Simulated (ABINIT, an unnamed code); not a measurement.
# BP (F-43m): response to strain, field and displacements

Aim: elastic and dielectric response of BP (F-43m).

Program: ABINIT 10.8.3. Level of theory: DFT LDA, scalar-relativistic, plane waves, PseudoDojo norm-conserving pseudopotentials. Results are calculated unless marked as measured.

**What experiment says.**

For BP, zinc blende (metal-flux-grown single crystal, 100 K), “Thermal expansion coefficients of high thermal conducting BAs and BP materials” (2019, arxiv:1906.04101) gives, by single-crystal XRD (Mo K-alpha): lattice constant a (cubic a at 100 K) 4.5383 ± 0.0008 Å.

For BP, zinc blende (synthetic BP; powder or crystal not specified, 300 K), “Boron phosphide under pressure: in situ study by Raman scattering and X-ray diffraction” (2015, arxiv:1505.05714) gives, by Raman scattering, 514.5 nm, backscattering: Raman mode (TO at Gamma (T2), ambient spectrum) 794 cm⁻¹ [very weak band; the pressure fit in the same paper quotes about 797 cm-1].

## Step 1: Set-up

Symmetry: F-43m, No. 216, cubic system. Conventional cell: a = 4.487 Å, b = 4.487 Å, c = 4.487 Å, α = 90.00°, β = 90.00°, γ = 90.00°. Nearest to B lie 4 P at 1.94 Å. Nearest to P lie 4 B at 1.94 Å. Farther neighbours are not listed.

## Step 2: Relaxing the cell and atoms

The harmonic expansion starts where the forces on the atoms vanish, and stress shifts the frequencies, so cell and atoms are relaxed with tight thresholds.

The starting cell comes from a relaxation made beforehand in the unnamed code (LDA, PseudoDojo NC).

Contents of relax.abi:

```
# relaxation
ionmov 2
optcell 2
dilatmx 1.08
ntime 40
tolmxf 2.0d-06
tolvrs 1.0d-14
prtwf 0
prtden 0
chksymtnons 0

# basis, mesh and filling
ecut 34.0
ecutsm 0.5
ngkpt 10 10 10
nshiftk 1
shiftk 0.0 0.0 0.0
istwfk *1
occopt 1
nband 4
nstep 100
diemac 9.0
prtebands 0
prtgsr 0
useylm 1

# cell and atoms
acell 5.99603711 5.99603711 5.99603711
rprim 
    0.0 0.7071067812 0.7071067812
    0.7071067812 0.0 0.7071067812
    0.7071067812 0.7071067812 0.0
ntypat 2
znucl 5 15
natom 2
typat 1 2
xred 
    0.0 0.0 0.0
    0.25 0.25 0.25
pp_dirpath "./pseudo"
pseudos "B.upf, P.upf"
```

The run is started by

```
> OMP_NUM_THREADS=1 mpirun -n 4 abinit relax.abi > relax.log
```

Numbers of over 12 decimals in the logs are rounded to 6 here.

relax.abo, the main output file:

```text
[banners, grids, parts of the stress and lines that vanish by symmetry left out]
- input  file    -> relax.abi
- output file    -> relax.abo
- root for input  files -> relaxi
[...]
Symmetries : space group F-4 3 m (#216); Bravais cF (face-center cubic)
[...]
mpw =        1849          nfft =       46656          nkpt =          47
[...]
== DATASET  1 ==================================================================
[...]
cutoff_energies: {ecut:  34.0, pawecutdg:  -1.0, }
[...]
ETOT  1  -9.917634    -9.918E+00 5.114E-02 1.597E+02
 ETOT  2  -9.940534    -2.290E-02 5.041E-05 3.144E+01
 ETOT  3  -9.945812    -5.278E-03 8.108E-05 5.415E-01
 ETOT  4  -9.945898    -8.671E-05 1.185E-06 1.200E-03
 ETOT  5  -9.945899    -1.417E-07 4.351E-08 1.216E-05
[...]
At SCF step    9       vres2   =  5.92E-15 < tolvrs=  1.00E-14 =>converged.
[...]
sigma(1 1)=  2.67525221E-08  sigma(3 2)=  0.00000000E+00
  sigma(2 2)=  2.67525221E-08  sigma(3 1)=  0.00000000E+00
  sigma(3 3)=  2.67525221E-08  sigma(2 1)=  0.00000000E+00
[...]
convergence: {deltae:  2.025E-13, res2:  5.922E-15, residm:  5.379E-15, diffor: null, }
etotal    :  -9.94589861E+00
[...]
ETOT  1  -9.945899    -9.946E+00 1.144E-13 1.718E-08
[...]
ETOT  4  -9.945899     4.619E-14 2.518E-16 3.152E-13
 ETOT  5  -9.945899     6.573E-14 4.776E-18 4.288E-15
 At SCF step    5       vres2   =  4.29E-15 < tolvrs=  1.00E-14 =>converged.
[...]
sigma(1 1)=  1.23705423E-08  sigma(3 2)=  0.00000000E+00
  sigma(2 2)=  1.23705423E-08  sigma(3 1)=  0.00000000E+00
  sigma(3 3)=  1.23705423E-08  sigma(2 1)=  0.00000000E+00
[...]
convergence: {deltae:  6.573E-14, res2:  4.288E-15, residm:  4.776E-18, diffor: null, }
etotal    :  -9.94589861E+00
[...]
At Broyd/MD step   2, gradients are converged :
[...]
sigma(1 1)=  1.23705423E-08  sigma(3 2)=  0.00000000E+00
  sigma(2 2)=  1.23705423E-08  sigma(3 1)=  0.00000000E+00
  sigma(3 3)=  1.23705423E-08  sigma(2 1)=  0.00000000E+00
[...]
- sigma(1 1)=  3.63953919E-04  sigma(3 2)=  0.00000000E+00
- sigma(2 2)=  3.63953919E-04  sigma(3 1)=  0.00000000E+00
- sigma(3 3)=  3.63953919E-04  sigma(2 1)=  0.00000000E+00
[...]
fcart     -0.0000000000E+00 -0.0000000000E+00 -0.0000000000E+00
           strten      1.2370542266E-08  1.2370542266E-08  1.2370542267E-08
================================================================================

[key lines of the parts left out:]
pressure_GPa:  -3.6395E-04
Total energy (etotal) [Ha]= -9.94589860847907E+00
```

Wall time 5.5 s (4 MPI ranks of Arm Neoverse V2, shared host).

Little changed from the start: no atom moved by 0.005 Å and no cell edge by 0.1 %.

Numbers from this step:

- volume per atom: 11.29 Å³
- pressure: -3.64e-4 GPa

## Step 3: Self-consistent run for the response

The response is built on these wavefunctions, so the potential is converged far more tightly than an energy would need. The mesh is shifted off Γ, since shifted meshes converge sums over the zone faster. ecutsm smooths the kinetic energy at the cutoff, which the strain response needs since the basis changes with the cell.

Contents of gs.abi:

```
# ground state
tolvrs 1.0d-16
prtden 1
prtwf 1

# basis, mesh and filling
ecut 34.0
ecutsm 0.5
ngkpt 8 8 8
nshiftk 4
shiftk 
    0.5 0.5 0.5
    0.5 0.0 0.0
    0.0 0.5 0.0
    0.0 0.0 0.5
istwfk *1
occopt 1
nband 4
nstep 100
diemac 9.0
prtebands 0
prtgsr 0
useylm 1

# cell and atoms
acell 5.996032298 5.996032298 5.996032298
rprim 
    0.0 0.7071067812 0.7071067812
    0.7071067812 0.0 0.7071067812
    0.7071067812 0.7071067812 0.0
ntypat 2
znucl 5 15
natom 2
typat 1 2
xred 
    0.0 0.0 0.0
    0.25 0.25 0.25
pp_dirpath "./pseudo"
pseudos "B.upf, P.upf"
```

The run is started by

```
> OMP_NUM_THREADS=1 mpirun -n 4 abinit gs.abi > gs.log
```

gs.abo, the main output file:

```text
[banners, grids, parts of the stress and lines that vanish by symmetry left out]
- input  file    -> gs.abi
- output file    -> gs.abo
- root for input  files -> gsi
[...]
Symmetries : space group F-4 3 m (#216); Bravais cF (face-center cubic)
[...]
mpw =        1458          nfft =       32768          nkpt =          60
[...]
== DATASET  1 ==================================================================
[...]
cutoff_energies: {ecut:  34.0, pawecutdg:  -1.0, }
[...]
ETOT  1  -9.918032    -9.918E+00 7.619E-02 1.119E+02
 ETOT  2  -9.940577    -2.254E-02 1.392E-05 2.196E+01
 ETOT  3  -9.945823    -5.247E-03 6.931E-05 3.823E-01
 ETOT  4  -9.945911    -8.732E-05 1.058E-06 8.236E-04
 ETOT  5  -9.945911    -1.396E-07 2.455E-08 8.331E-06
[...]
ETOT  9  -9.945911     1.599E-14 1.359E-15 4.619E-15
 ETOT 10  -9.945911     5.507E-14 3.607E-17 9.740E-17
 At SCF step   10       vres2   =  9.74E-17 < tolvrs=  1.00E-16 =>converged.
[...]
sigma(1 1)=  4.44754245E-08  sigma(3 2)=  0.00000000E+00
  sigma(2 2)=  4.44754245E-08  sigma(3 1)=  0.00000000E+00
  sigma(3 3)=  4.44754245E-08  sigma(2 1)=  0.00000000E+00
[...]
convergence: {deltae:  5.507E-14, res2:  9.740E-17, residm:  3.607E-17, diffor: null, }
etotal    :  -9.94591068E+00
[...]
sigma(1 1)=  4.44754245E-08  sigma(3 2)=  0.00000000E+00
  sigma(2 2)=  4.44754245E-08  sigma(3 1)=  0.00000000E+00
  sigma(3 3)=  4.44754245E-08  sigma(2 1)=  0.00000000E+00
[...]
- sigma(1 1)=  1.30851216E-03  sigma(3 2)=  0.00000000E+00
- sigma(2 2)=  1.30851216E-03  sigma(3 1)=  0.00000000E+00
- sigma(3 3)=  1.30851216E-03  sigma(2 1)=  0.00000000E+00
[...]
fcart     -0.0000000000E+00 -0.0000000000E+00 -0.0000000000E+00
           strten      4.4475424490E-08  4.4475424489E-08  4.4475424490E-08
================================================================================

[key lines of the parts left out:]
pressure_GPa:  -1.3085E-03
```

The job ended after 3.3 s (4 MPI ranks; 13 s of CPU time).

Numbers from this step:

```
pressure : -0.001309 GPa
```

The cell stands at -0.0013 GPa, close enough for phonons.

## Step 4: The gap at rest

Empty bands on the ground state's density check that the gap assumed so far is there in this cell.

Contents of gap.abi:

```
# empty bands on the ground state's density
iscf -2
getden_filepath "gso_DEN"
tolwfr 1.0d-12
nbdbuf 2
prtwf 0

# basis, mesh and filling
ecut 34.0
ecutsm 0.5
ngkpt 12 12 12
nshiftk 1
shiftk 0.0 0.0 0.0
istwfk *1
occopt 1
nband 8
nstep 100
diemac 9.0
prtebands 0
prtgsr 0
useylm 1

# cell and atoms
acell 5.996032298 5.996032298 5.996032298
rprim 
    0.0 0.7071067812 0.7071067812
    0.7071067812 0.0 0.7071067812
    0.7071067812 0.7071067812 0.0
ntypat 2
znucl 5 15
natom 2
typat 1 2
xred 
    0.0 0.0 0.0
    0.25 0.25 0.25
pp_dirpath "./pseudo"
pseudos "B.upf, P.upf"
```

The run is started by

```
> OMP_NUM_THREADS=1 mpirun -n 4 abinit gap.abi > gap.log
```

gap.abo, the main output file:

```text
[banners, grids, parts of the stress and lines that vanish by symmetry left out]
- input  file    -> gap.abi
- output file    -> gap.abo
- root for input  files -> gapi
[...]
Symmetries : space group F-4 3 m (#216); Bravais cF (face-center cubic)
[...]
mpw =        1459          nfft =       32768          nkpt =          72
[...]
== DATASET  1 ==================================================================
[...]
cutoff_energies: {ecut:  34.0, pawecutdg:  -1.0, }
[...]
-outvars: echo values of variables after computation
            acell      5.9960322980E+00  5.9960322980E+00  5.9960322980E+00 Bohr
================================================================================
```

Run time: 3.5 s. Hardware: 4 MPI ranks; 14 s of CPU time.

Read from the output:

```
gap on the k-mesh : 1.157 eV
```

In this cell the gap on the mesh is 1.2 eV, indirect (smallest direct 3.4 eV), so fixed occupations hold.

## Step 5: Zone-centre response

The derivative of the wavefunctions by k comes first, since the response to a field is built on it; then the field and the displacements that symmetry doesn't supply are solved at q = 0. Strain perturbations add the elastic and piezoelectric tensors.

It reads the wavefunctions written in step 3.

Contents of dfpt_gamma.abi:

```
ndtset 2

# common to the responses
getwfk_filepath "gso_WFK"
kptopt 2
nqpt 1
qpt 0.0 0.0 0.0
asr 0
chneut 0

# d/dk
rfelfd1 2
rfdir1 1 1 1
iscf1 -3
tolwfr1 1.0d-20

# displacements, field, strain
rfphon2 1
rfatpol2 1 2
rfdir2 1 1 1
rfelfd2 3
getddk2 1
rfstrs2 3
tolvrs2 1.0d-10
prtwf2 0

# basis, mesh and filling
ecut 34.0
ecutsm 0.5
ngkpt 8 8 8
nshiftk 4
shiftk 
    0.5 0.5 0.5
    0.5 0.0 0.0
    0.0 0.5 0.0
    0.0 0.0 0.5
istwfk *1
occopt 1
nband 4
nstep 100
diemac 9.0
prtebands 0
prtgsr 0
useylm 1

# cell and atoms
acell 5.996032298 5.996032298 5.996032298
rprim 
    0.0 0.7071067812 0.7071067812
    0.7071067812 0.0 0.7071067812
    0.7071067812 0.7071067812 0.0
ntypat 2
znucl 5 15
natom 2
typat 1 2
xred 
    0.0 0.0 0.0
    0.25 0.25 0.25
pp_dirpath "./pseudo"
pseudos "B.upf, P.upf"
```

The run is started by

```
> OMP_NUM_THREADS=1 mpirun -n 4 abinit dfpt_gamma.abi > dfpt_gamma.log
```

dfpt_gamma.abo, the main output file:

```text
[banners, grids, parts of the stress and lines that vanish by symmetry left out]
- input  file    -> dfpt_gamma.abi
- output file    -> dfpt_gamma.abo
- root for input  files -> dfpt_gammai
[...]
DATASET    1 : space group F-4 3 m (#216); Bravais cF (face-center cubic)
[...]
nfft =       32768          nkpt =        1024
[...]
DATASET    2 : space group F-4 3 m (#216); Bravais cF (face-center cubic)
[...]
nfft =       32768          nkpt =        1024
[...]
== DATASET  1 ==================================================================
[...]
cutoff_energies: {ecut:  34.0, pawecutdg:  -1.0, }
[...]
- 15.00000   5.00000  180309                  znucl, zion, pspdat
[...]
Perturbation : derivative vs k along direction   1
[...]
-ETOT  1  -12.708708672515     -1.271E+01 4.362E+00 0.000E+00
 ETOT  2  -12.745225761399     -3.652E-02 3.808E-02 0.000E+00
 ETOT  3  -12.745459259769     -2.335E-04 2.015E-04 0.000E+00
 ETOT  4  -12.745461675462     -2.416E-06 5.150E-06 0.000E+00
 ETOT  5  -12.745461707757     -3.230E-08 5.604E-08 0.000E+00
[...]
At SCF step   13   max residual=  1.00E-20 < tolwfr=  1.00E-20 =>converged.
[...]
Perturbation : derivative vs k along direction   2
[...]
-ETOT  1  -12.708708672064     -1.271E+01 4.362E+00 0.000E+00
[...]
At SCF step   13   max residual=  1.00E-20 < tolwfr=  1.00E-20 =>converged.
[...]
Perturbation : derivative vs k along direction   3
[...]
-ETOT  1  -12.708708671614     -1.271E+01 4.362E+00 0.000E+00
[...]
At SCF step   13   max residual=  1.00E-20 < tolwfr=  1.00E-20 =>converged.
[...]
1        1       2.3913888295   -0.0000000000
     1        2       1.1956944147    0.0000000000
     1        3       1.1956944147   -0.0000000000
     2        1       1.1956944147    0.0000000000
     2        2       2.3913888295   -0.0000000000
     2        3       1.1956944147   -0.0000000000
     3        1       1.1956944147   -0.0000000000
     3        2       1.1956944147   -0.0000000000
     3        3       2.3913888295   -0.0000000000
[...]
== DATASET  2 ==================================================================
[...]
cutoff_energies: {ecut:  34.0, pawecutdg:  -1.0, }
[...]
Perturbation : displacement of atom   1   along direction   1
[...]
-ETOT  1   8.157028     -2.232E+02 7.695E-01 1.790E+03
[...]
At SCF step    9       vres2   =  5.49E-12 < tolvrs=  1.00E-10 =>converged.
[...]
Perturbation : displacement of atom   2   along direction   1
[...]
-ETOT  1   7.495111     -1.173E+02 8.324E-01 1.523E+02
[...]
At SCF step    8       vres2   =  7.59E-11 < tolvrs=  1.00E-10 =>converged.
[...]
Perturbation : homogeneous electric field along direction   1
[...]
-ETOT  1  -158.44533298442     -1.584E+02 1.941E+01 1.037E+04
[...]
At SCF step    9       vres2   =  5.18E-12 < tolvrs=  1.00E-10 =>converged.
[...]
-ETOT  1   2.273565     -6.230E+00 4.449E+00 1.209E+03
[...]
At SCF step    9       vres2   =  9.21E-13 < tolvrs=  1.00E-10 =>converged.
[...]
-ETOT  1   2.273648     -6.230E+00 4.449E+00 1.209E+03
[...]
-ETOT  1   2.273756     -6.230E+00 4.449E+00 1.209E+03
[...]
-ETOT  1   1.719763     -4.799E+00 1.448E+00 2.006E+03
[...]
-ETOT  1   1.719811     -4.799E+00 1.448E+00 2.006E+03
[...]
At SCF step    8       vres2   =  2.85E-12 < tolvrs=  1.00E-10 =>converged.
[...]
-ETOT  1   1.719863     -4.799E+00 1.448E+00 2.006E+03
[...]
ETOT  7   1.137482     -7.388E-11 2.132E-11 7.164E-10
 ETOT  8   1.137482     -6.990E-13 4.235E-13 2.812E-12
 At SCF step    8       vres2   =  2.81E-12 < tolvrs=  1.00E-10 =>converged.
[...]
Dielectric tensor, in cartesian coordinates,
[...]
1    4   1    4         9.1359140583        -0.0000000000
   1    4   2    4        -0.0000000000        -0.0000000000
   1    4   3    4        -0.0000000000        -0.0000000000
   2    4   1    4        -0.0000000000        -0.0000000000
   2    4   2    4         9.1359140583        -0.0000000000
   2    4   3    4        -0.0000000000        -0.0000000000
   3    4   1    4        -0.0000000000        -0.0000000000
   3    4   2    4        -0.0000000000        -0.0000000000
   3    4   3    4         9.1359140583        -0.0000000000
  Effective charges, in cartesian coordinates,
[...]
1    1   1    4        -0.6426004873         0.0000000000
   2    1   1    4         0.0000000000         0.0000000000
   3    1   1    4        -0.0000000000         0.0000000000
   1    2   1    4         0.6427315281         0.0000000000
   2    2   1    4        -0.0000000000         0.0000000000
[...]
Effective charges, in cartesian coordinates,
[...]
Rigid-atom elastic tensor , in cartesian coordinates,
[...]
Rigid-atom proper piezoelectric tensor, in cartesian coordinates,
[...]
2    4   2    6         0.0013306468         0.0000000000
   2    4   3    6         0.0000000000         0.0000000000
   3    4   1    5         0.0000000000         0.0000000000
   3    4   2    5         0.0000000000         0.0000000000
   3    4   3    5         0.0000000000         0.0000000000
   3    4   1    6         0.0000000000         0.0000000000
   3    4   2    6         0.0000000000         0.0000000000
   3    4   3    6         0.0013306468         0.0000000000
  Phonon wavevector (reduced coordinates) :  0.00000  0.00000  0.00000
 Phonon energies in Hartree :
[...]
Phonon frequencies in cm-1    :
-  2.432273E-01  2.432275E-01  2.432280E-01  8.211079E+02  8.211079E+02
-  8.211079E+02
  Phonon at Gamma, with non-analyticity in the
[...]
Phonon energies in Hartree :
[...]
Phonon frequencies in cm-1    :
-  2.432273E-01  2.432275E-01  2.434260E-01  8.211079E+02  8.211079E+02
-  8.285566E+02
  Phonon at Gamma, with non-analyticity in the
[...]
Phonon energies in Hartree :
[...]
Phonon frequencies in cm-1    :
-  2.432273E-01  2.432280E-01  2.434255E-01  8.211079E+02  8.211079E+02
-  8.285566E+02
  Phonon at Gamma, with non-analyticity in the
[...]
Phonon energies in Hartree :
[...]
Phonon frequencies in cm-1    :
-  2.432275E-01  2.432280E-01  2.434253E-01  8.211079E+02  8.211079E+02
-  8.285566E+02
[...]
fcart2     0.0000000000E+00  0.0000000000E+00  0.0000000000E+00
           strten2     0.0000000000E+00  0.0000000000E+00  0.0000000000E+00
================================================================================
```

Elapsed: 3.3 min, on 4 MPI ranks; 13 min of CPU time.

Read from the output:

```yaml
miss_of_the_charge_sum_rule: 1.31e-4 e
largest_acoustic_frequency_at_the_zone_centre_before_the_sum_rule: 0.24 cm⁻¹
highest_optical_zone_centre_mode_no_lo_to_term: 821.1 cm⁻¹
lowest_optical_zone_centre_mode: 821.1 cm⁻¹
mean_high_frequency_dielectric_constant: 9.136
largest_born_charge_in_size_third_of_the_trace: 0.6427 e
```

Born charge (rows field, columns displacement), before the sum rule (e), principal values of the symmetric part by kind of site:

```
atom  atoms with these values      low   middle     high     mean
  B1                        1  -0.6426  -0.6426  -0.6426  -0.6426
  P2                        1   0.6427   0.6427   0.6427   0.6427
```

In full for B1:

```
-0.6426  0.0000  0.0000
 0.0000 -0.6426  0.0000
 0.0000  0.0000 -0.6426
```

High-frequency dielectric tensor:

```
9.14 0.00 0.00
0.00 9.14 0.00
0.00 0.00 9.14
```

The acoustic modes at Γ come out as far as 0.2 cm⁻¹ from zero, where they should vanish, a small numerical error; the Born charges miss their sum rule by 1.3e-4 e, which is good.

(Continued in part 2 of 4.)

[Host names and launcher messages were left out of these logs when they were recorded.]

[Logs are printed without paths, hosts, clocks, repeated set-up lines and the standing remarks that a program may print on its own settings, such as how far it seeks lower states.]

[Hosts, paths, dates, database ids (printed as entryN), source tags and the programs' standing remarks are cut or masked in the printed files.]
